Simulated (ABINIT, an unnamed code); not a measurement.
K2NaInF6 (Fm-3m), treated twice.

```cif
data_structure
_symmetry_space_group_name_H-M 'P 1'
_symmetry_Int_Tables_number 1
_cell_length_a 6.1742
_cell_length_b 6.1742
_cell_length_c 6.1742
_cell_angle_alpha 60.000
_cell_angle_beta 60.000
_cell_angle_gamma 60.000
_cell_volume 166.43
loop_
_atom_site_label
_atom_site_type_symbol
_atom_site_fract_x
_atom_site_fract_y
_atom_site_fract_z
_atom_site_occupancy
K1 K 0.75000 0.75000 0.75000 1
K2 K 0.25000 0.25000 0.25000 1
Na3 Na 0.50000 0.50000 0.50000 1
In4 In 0.00000 0.00000 0.00000 1
F5 F 0.75948 0.24052 0.24052 1
F6 F 0.24052 0.24052 0.75948 1
F7 F 0.24052 0.75948 0.75948 1
F8 F 0.24052 0.75948 0.24052 1
F9 F 0.75948 0.24052 0.75948 1
F10 F 0.75948 0.75948 0.24052 1
```

The cell and positions are those that the Materials Project relaxed with its own functionals (PBE, PBE+U or r2SCAN), kept fixed.

The first (ABINIT, G0W0 on PBEsol, norm-conserving files, 2×2×2 mesh, 202 bands, screening to 141.5 eV, Godby-Needs plasmon pole) moved the gap on the mesh from 5.13 eV to 8.94 eV.

**Question.** What gap does the second give (ABINIT, G0W0 on PBEsol, norm-conserving files, 2×2×2 mesh, 202 bands, screening to 141.5 eV, Engel-Farid plasmon pole)?

8.94 eV, that is −0.002 eV from the first. These two treatments agree here; that need not hold for other pole counts or grids.

In the G0W0 run levels were corrected at 1 k point alone, so a gap called «on the mesh» is the least over those, and an edge elsewhere would be missed.

The 2×2×2 mesh is coarse for this cell, which bears on the long-range parts of exchange and screening.

Measured cost of this study's runs, whether or not they are used above (ABINIT, PBEsol, K2NaInF6, 10 atoms, cutoff 38 Ha), on shared hosts:

| run | k-mesh | bands | screening cutoff | frequencies | hardware | runs | wall time |
| --- | --- | --- | --- | --- | --- | --- | --- |
| SCF | 4×4×4 | – | – | – | 8 MPI ranks of Intel Xeon Platinum 8259CL at 2.50GHz (Skylake/Cascade Lake) | 1 | 1.7 min |
| states at fixed density | 2×2×2 | 473 | – | – | 3 MPI ranks × 2 threads of Intel Xeon Platinum 8259CL at 2.50GHz (Skylake/Cascade Lake) | 1 | 8.2 min |
| screening | 2×2×2 | 202 | 5.2 Ha | plasmon pole | 8 MPI ranks of Intel Xeon Platinum 8259CL at 2.50GHz (Skylake/Cascade Lake) | 1 | 81 s |
| G0W0 self-energy | 2×2×2 | 202 | 5.2 Ha | plasmon pole | 8 MPI ranks of Intel Xeon Platinum 8259CL at 2.50GHz (Skylake/Cascade Lake) | 2 | 20 to 21 s each |

Each time is that of one step. Some steps read the files of earlier runs, which need not all be listed here.

[Paths, hosts, dates, memory and timing lines, banners, echoed tables and standing remarks are left out of the program output.]

[Logs are printed without paths, hosts, clocks, repeated set-up lines and the standing remarks that a program may print on its own settings, such as how far it seeks lower states.]

[Runs of the session that timed out or met a known fault of the program may be left out.]

[Hosts, paths, dates, database ids (printed as entryN), source tags and the programs' standing remarks are cut or masked in the printed files.]

[G0W0 gaps are taken among the corrected bands and points alone; a level outside them can change the order at an edge.]

[Where the unnamed code stands beside ABINIT at settings called matched, ABINIT's density can come from a denser mesh and the files from another edition; pairs whose starting gaps differed by over 0.03 eV were left out, so agreement reads better than it is.]
